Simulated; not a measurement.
# Charge state −1 of V_F-V_Mg in MgF2 (P4_2/mnm), part 2 of 2

Aim: the structure, spin and electronic states of V_F-V_Mg in MgF2 (P4_2/mnm) with charge −1. The model is a cell of 72 host atoms with 1 F and 1 Mg taken out.

Plane-wave PAW DFT, PBEsol; relaxation and single points of a defect supercell at fixed charge in a uniform background.

So far: The structure; Geometry, PBEsol.

## (3) Levels and charges at this geometry

Level of this step: plane-wave PAW DFT, PBEsol; single point of a charged defect supercell on the structure relaxed with PBEsol; PAW set soft_1.

Defect states can disperse in a cell of this size, so the energy is taken again at a 2×2×2 shifted mesh, on the relaxed structure. This run also reports how far each state near the gap is spread.

The sampling is now a 2×2×2 shifted mesh.

The input, qm1.point/input.yaml:

```yaml
crystal:
  checkpoint: "../qm1.relax.run"
  host: checkpoint
total_charge: -1
basis:
  ecutwfc: 420
  xc_grid: 2
hamiltonian:
  xc: pbesol
  pseudopotentials: { kind: paw, paw: { folder: soft_1 }, xc_functional: pbe }
kpoints:
  mp_grid: { grid: [2, 2, 2], shift: [0.5, 0.5, 0.5] }
scf:
  occupations: { method: fermi_dirac, width: 0.01 }
  max_iter: 60
output:
  forces: true
  eigenvalues: true
  charged_corrections:
    epsilon: [2.03, 2.03, 2.06]
    static_epsilon: [5.73, 5.73, 4.84]
    defect_position: [0.325866, 0.674134, 0.5]
  eigenstates: { localisation: true }
  populations: true
  band_densities: [{ bands: [v1, v1] }, { bands: [c1, c1] }]
  write_density: true
  write_potential: true
  volumetric_format: npy
checkpoint:
  read: "../qm1.relax.run"
  write: "../qm1.point.run"
  compress: false
  write_wavefunctions: false
  write_every: 100000
```

The run is started by

```sh
$ dft run input.yaml --threads 8 --pin off --max-ram 15073MiB --backend cpu --events-out ev --progress --plain --runs-dir out
```

Numbers of over 12 decimals in the logs are rounded to 6 here.

The log of the run:

```text
[...]
crystal.checkpoint: the structure is that of <dir>, a `relax` run, at its step 5: its result, under pbesol at a charge of -1 e; 70 atoms read, 0 with a starting moment; crystal.structure_sha256 for this input is
[...]
Crystal: 70 atoms, lattice volume = 791.292 Å³
Basis set: ecut = 420 eV, 15483 PW (Γ), exchange–correlation on 128×128×128 points (8 copies of the dense FFT grid, shifted against one another)
Bands: 350, of which v1, the nominal top of the filled ones, is band 280 counted from 1 (279 counted from 0)
Symmetry: 1 space group operations
[...]
k-points: 4 of 8 (time reversal used)
[...]
SCF iter   3: F=-81705.352006 eV  HF=-81705.352006 eV  |F-HF|=4.66e-9  |Δ(HF+E_count)|=   5.14e-7  Δρ=2.60e-6  dr2=2.55e-8  ethr=1.79e-11  ⟨swp⟩=12.8  Hψ=9874  notcnv=0
SCF 1 converged in 3 iterations: F = -81705.352006 eV  dr2 = 2.55e-8
[...]
SCF converged after 3 iterations
Free energy (F): -81705.352006 eV
[...]
Internal energy: -81705.352006 eV  (E = F + TS)
E sigma→0 (E₀):  -81705.352006 eV
Fermi energy:    5.769995 eV
[...]
--- Forces (eV/Å), atoms counted from 1 ---
  atom   1  Mg    -0.00009974     0.00012457     0.00095345
  atom   2  Mg     0.00003295     0.00086323    -0.00013579
  [... 16 atoms left out ...]
  atom  19  Mg     0.00151210    -0.00483235    -0.00083011
  [... 2 atoms left out ...]
  atom  22  F      0.00116126    -0.00100136    -0.00100180
  [... 3 atoms left out ...]
  atom  26  F     -0.00055005     0.00300570    -0.00294015
  atom  27  F     -0.00102636     0.00064240     0.00126107
  atom  28  F     -0.00551178     0.00545121     0.00105151
  atom  29  Mg     0.00153434    -0.00038350    -0.00071997
  [... 1 atom left out ...]
  atom  31  F      0.00048320    -0.00019544    -0.00112706
  [... 1 atom left out ...]
  atom  33  F     -0.00190507    -0.00104595     0.00129105
  [... 26 atoms left out ...]
  atom  60  Mg     0.00101782    -0.00184591    -0.00336656
  [... 5 atoms left out ...]
  atom  66  Mg    -0.00032578     0.00137635     0.00342381
  [... 4 atoms left out ...]
  max |Σ_I F_I| component: 3.98e-5 eV/Å
[...]
F Makov-Payne    = n/a  (the rows are of the electrons' constant alone; dft place-levels tells what screens the charge)
[...]
--- Band table (eV) ---
[...]
[... further k-points left out ...]
--- Löwdin populations: 70 sites ---
  site symbol       q [e]
     0     Mg      8.3471
     1     Mg      8.3458
  [... 16 atoms left out ...]
    18     Mg      8.3415
  [... 2 atoms left out ...]
    21      F      7.7770
  [... 3 atoms left out ...]
    25      F      7.7942
    26      F      7.7943
    27      F      7.7834
    28     Mg      8.3415
  [... 1 atom left out ...]
    30      F      7.7943
  [... 1 atom left out ...]
    32      F      7.7942
  [... 26 atoms left out ...]
    59     Mg      8.3286
  [... 5 atoms left out ...]
    65     Mg      8.3286
  [... 4 atoms left out ...]
  spilling = 0.004393 (of n_electrons = 560.000000)
--- Band densities, each state counted as filled ---
  window                                       electrons  max residual (eV)  cut levels
  bands: [v1, v1]                               2.000000             1.0e-9           0
  bands: [c1, c1]                               2.000000             6.8e-5           0
```

It took 37 s on 8 threads of Arm Neoverse V2, shared host; peak memory 5 GiB; 4.8 min of CPU time.

Under PBEsol at a 2×2×2 shifted mesh the largest force component on this structure is 0.01 eV/Å.

From eigenstates.tsv, first k-point; energies on the run's zero. The participation number counts the atoms that a state is spread over, of 70; bands count from 0.

| spin | band | energy (eV) | occupation | participation | largest share on | share |
| --- | --- | --- | --- | --- | --- | --- |
| both | 274 | 2.344 | 2.00 | 5.5 | F27 | 0.22 |
| both | 275 | 2.393 | 2.00 | 5.3 | F33 | 0.22 |
| both | 276 | 2.407 | 2.00 | 5.8 | F31 | 0.22 |
| both | 277 | 2.515 | 2.00 | 5.3 | F28 | 0.35 |
| both | 278 | 2.565 | 2.00 | 5.9 | F33 | 0.21 |
| both | 279 | 2.618 | 2.00 | 5.5 | F28 | 0.32 |
| both | 280 | 8.923 | 0.00 | 24.4 | Mg60 | 0.11 |
| both | 281 | 9.866 | 0.00 | 41.1 | Mg60 | 0.07 |
| both | 282 | 10.530 | 0.00 | 53.5 | F15 | 0.03 |
| both | 283 | 10.630 | 0.00 | 56.7 | F46 | 0.03 |
| both | 284 | 11.098 | 0.00 | 48.4 | F38 | 0.04 |

Under PBEsol at the first k-point of a 2×2×2 shifted mesh, the highest filled state is spread over 5 of 70 atoms, and the lowest empty one, 6.30 eV above it, is spread over 24 of 70 atoms.

Löwdin populations of the atoms near the centre, and their excess over far atoms of the same element, which can also hold differences between inequivalent host sites (the log counts sites from 0):

| atom | distance from the centre (Å) | electrons | excess |
| --- | --- | --- | --- |
| F27 | 2.38 | 7.794 | 0.016 |
| F26 | 2.38 | 7.794 | 0.016 |
| F33 | 2.38 | 7.794 | 0.016 |
| F31 | 2.39 | 7.794 | 0.016 |
| Mg60 | 2.90 | 8.329 | -0.018 |
| Mg66 | 2.90 | 8.329 | -0.018 |
| F28 | 3.07 | 7.783 | 0.005 |
| Mg19 | 3.15 | 8.342 | -0.005 |

Smooth density of the highest filled band in the ab plane at fractional z = 0.500, through the centre, with atoms of Mg and F within 0.45 Å of it.

Ten steps, logarithmic in the rise over the least value, from '0' (0.0 Å⁻³) to '9' (1.4 Å⁻³), each cell a mean:
```
02675200000000000000000000
36996200000000000000000001
59963100000000000000000002
46630000000000000000000001
12210000000000000000000000
00000000000000000000000000
00000000000000000000000000
00000000000000000000000000
00000000000000000000000000
00000000000000000000000000
00000000000000000000000000
00000000000000000000000000
00000000000000000000000000
00000000000000000000000000
00000000000000000000000000
00000000000000000000000000
00000000000000000000000000
00000000000000000000000000
00000000000000000000000000
00000000000000000000000000
00000000000000000000000010
00000000000000000000000100
00110000000000000000000000
01332100000000000000000000
```
Columns run along a (9.3 Å), rows up along b (9.3 Å). Atoms in or near the plane, at fractional coordinates: Mg at (0.25, 0.25), F at (0.40, 0.11), F at (0.09, 0.40), F at (0.09, 0.91), Mg at (0.75, 0.25), F at (0.90, 0.10), F at (0.58, 0.42), Mg at (0.75, 0.75), F at (0.90, 0.60), F at (0.61, 0.91).

Smooth density of the lowest empty band in the ab plane at fractional z = 0.500, through the centre, with atoms of Mg and F within 0.45 Å of it.

Values in units of 1e-2 Å⁻³, 13 rows by 16 columns, each cell a mean:
```
0.1 0.4 0.1 0.0 0.1 0.1 0.1 0.1 0.1 0.5 0.3 0.1 0.1 0.1 0.1 0.1
0.1 0.4 0.1 0.0 0.1 0.1 0.1 0.2 0.1 1.3 0.6 0.1 0.2 0.2 0.1 0.1
0.0 0.0 0.0 0.1 0.1 0.2 0.3 0.4 0.4 0.3 0.2 0.2 0.2 0.2 0.1 0.1
0.1 0.1 0.1 0.1 0.3 0.6 1.1 1.4 1.4 1.0 0.7 0.3 0.2 0.1 0.1 0.1
0.1 0.1 0.1 0.3 0.7 1.6 2.9 3.8 3.3 1.9 0.9 0.6 0.3 0.2 0.5 0.1
0.1 0.1 0.2 0.4 1.1 2.7 5.2 6.7 4.8 2.0 0.8 0.5 0.2 0.4 1.3 0.1
0.1 0.1 0.1 0.4 1.2 2.7 4.8 4.9 2.0 2.8 0.3 0.4 0.4 0.1 0.1 0.1
0.1 1.4 0.8 0.3 0.9 1.5 2.1 1.4 3.3 9.8 0.4 0.7 0.6 0.3 0.2 0.2
0.1 0.3 0.2 0.2 0.5 0.8 0.8 0.6 0.2 0.4 1.0 1.0 0.5 0.3 0.2 0.2
0.1 0.1 0.1 0.2 0.2 0.4 0.4 0.4 0.5 0.7 0.9 0.4 0.4 0.2 0.2 0.1
0.1 0.1 0.2 0.2 0.1 0.1 0.4 0.1 0.2 0.4 0.4 0.3 0.2 0.1 0.1 0.0
0.1 0.1 0.1 0.1 0.1 0.1 1.5 0.5 0.1 0.2 0.2 0.2 0.1 0.2 1.1 0.1
0.0 0.0 0.1 0.1 0.1 0.1 0.1 0.1 0.1 0.1 0.1 0.1 0.1 0.0 0.1 0.0
```
Columns run along a (9.3 Å), rows up along b (9.3 Å). Atoms in or near the plane, at fractional coordinates: Mg at (0.25, 0.25), F at (0.40, 0.11), F at (0.09, 0.40), F at (0.09, 0.91), Mg at (0.75, 0.25), F at (0.90, 0.10), F at (0.58, 0.42), Mg at (0.75, 0.75), F at (0.90, 0.60), F at (0.61, 0.91).

Valence density in the ab plane at fractional z = 0.500, through the centre, with atoms of Mg and F within 0.45 Å of it. It is the smooth field of the valence electrons, not physical close to the nuclei.

Values in e/Å³, 13 rows by 16 columns, each cell a mean:
```
 1  6  2  0  0  0  0  0  1  5  4  0  0  0  0  0
 1  7  3  0  0  0  0  0  1  6  4  0  0  0  0  0
 0  0  0  0  0  0  0  0  0  0  0  4  8  0  0  0
 0  0  0  0  0  0  0  0  0  0  0  6 11  1  0  0
 0  0  0  0  0  0  0  0  0  0  0  0  0  2  5  1
 0  0  0  0  0  0  0  0  0  0  0  0  0  2  8  2
 0  1  0  0  0  0  0  0  1  2  1  0  0  0  0  0
 2  9  3  0  0  0  0  0  3 10  3  0  0  0  0  0
 1  3  1  1  1  0  0  0  0  1  1  1  1  0  0  0
 0  0  0 10 14  1  0  0  0  0  0  9 15  1  0  0
 0  0  0  2  3  1  2  1  0  0  0  1  2  1  2  1
 0  0  0  0  0  2 10  4  0  0  0  0  0  2 10  3
 0  0  0  0  0  0  2  1  0  0  0  0  0  1  2  1
```
Columns run along a (9.3 Å), rows up along b (9.3 Å). Atoms in or near the plane, at fractional coordinates: Mg at (0.25, 0.25), F at (0.40, 0.11), F at (0.09, 0.40), F at (0.09, 0.91), Mg at (0.75, 0.25), F at (0.90, 0.10), F at (0.58, 0.42), Mg at (0.75, 0.75), F at (0.90, 0.60), F at (0.61, 0.91).

From the caveats of place-levels on the PBEsol run of this state at a 2×2×2 shifted mesh, each cut to its opening words:

- charge −1: it parts from the run at its places by a charge that spreads by about 2.6 Å along one vector (1.6 Å or more is wide), by its potential at epsilon [2.03, 2.03, [...]
- charge −1: the far atoms show a dipole or second moment of the defect's charge, for which the correction takes or leaves out 0.214 eV: further moments aren't read, and [...]
- charge −1: its displacements don't fall off away from the defect: farther atoms stand 0.036 Å off the host's places

## (4) Outcome

* charge: −1
* total moment: none, the run has no spin polarisation
* energy gained in the first finished relaxation of this state as set up: 2.44 eV, from the randomly displaced start
* largest displacement from the ideal sites: 0.23 Å
* atoms nearest to the centre: F 2.38, F 2.38, F 2.38, F 2.39, Mg 2.90, Mg 2.90 Å
* highest filled state at the first k-point: spread over 5 of 70 atoms
* lowest empty state at the first k-point: 6.30 eV above it, spread over 24 of 70 atoms

**Reading.** At charge −1 the cell relaxes by 2.44 eV from its start (a figure that depends in part on that start) in its first finished relaxation; after the last one (PBEsol) atoms stand up to 0.23 Å from the ideal sites; at the first k-point the highest filled state is spread over 5 of 70 atoms and the lowest empty one lies 6.30 eV above it. place-levels (PBEsol) holds charge −1 at 0 μB (lowest) and 2 μB (5.71 eV over the lowest), and puts (0/−1) at 1.00 eV and (−1/−2) at 7.13 eV above the valence top, with a gap of 6.89 eV. The energy fell by 2.445 eV from the randomly displaced start; against the sites as typed, F27 ends farthest off, by 0.23 Å, once the mean shift is taken out. Against a neutral run at the same places, place-levels reads the difference in charge as wide (2.61 Å where it is widest against the cell, wide from 1.59 Å); the carrier so read can be that of either run. What this leaves open: PBEsol makes the gap too small and tends to spread out bound carriers.

[Logs are printed without paths, hosts, clocks, repeated set-up lines and the standing remarks that a program may print on its own settings, such as how far it seeks lower states.]

[Hosts, paths, dates, database ids (printed as entryN), source tags and the programs' standing remarks are cut or masked in the printed files.]

[A defect's name tells the site on which it was built; relaxed atoms can leave that site.]

[For some hosts the program warned that the k-mesh of the response run may be too coarse for force constants and the static dielectric constant; such warnings are not shown here.]
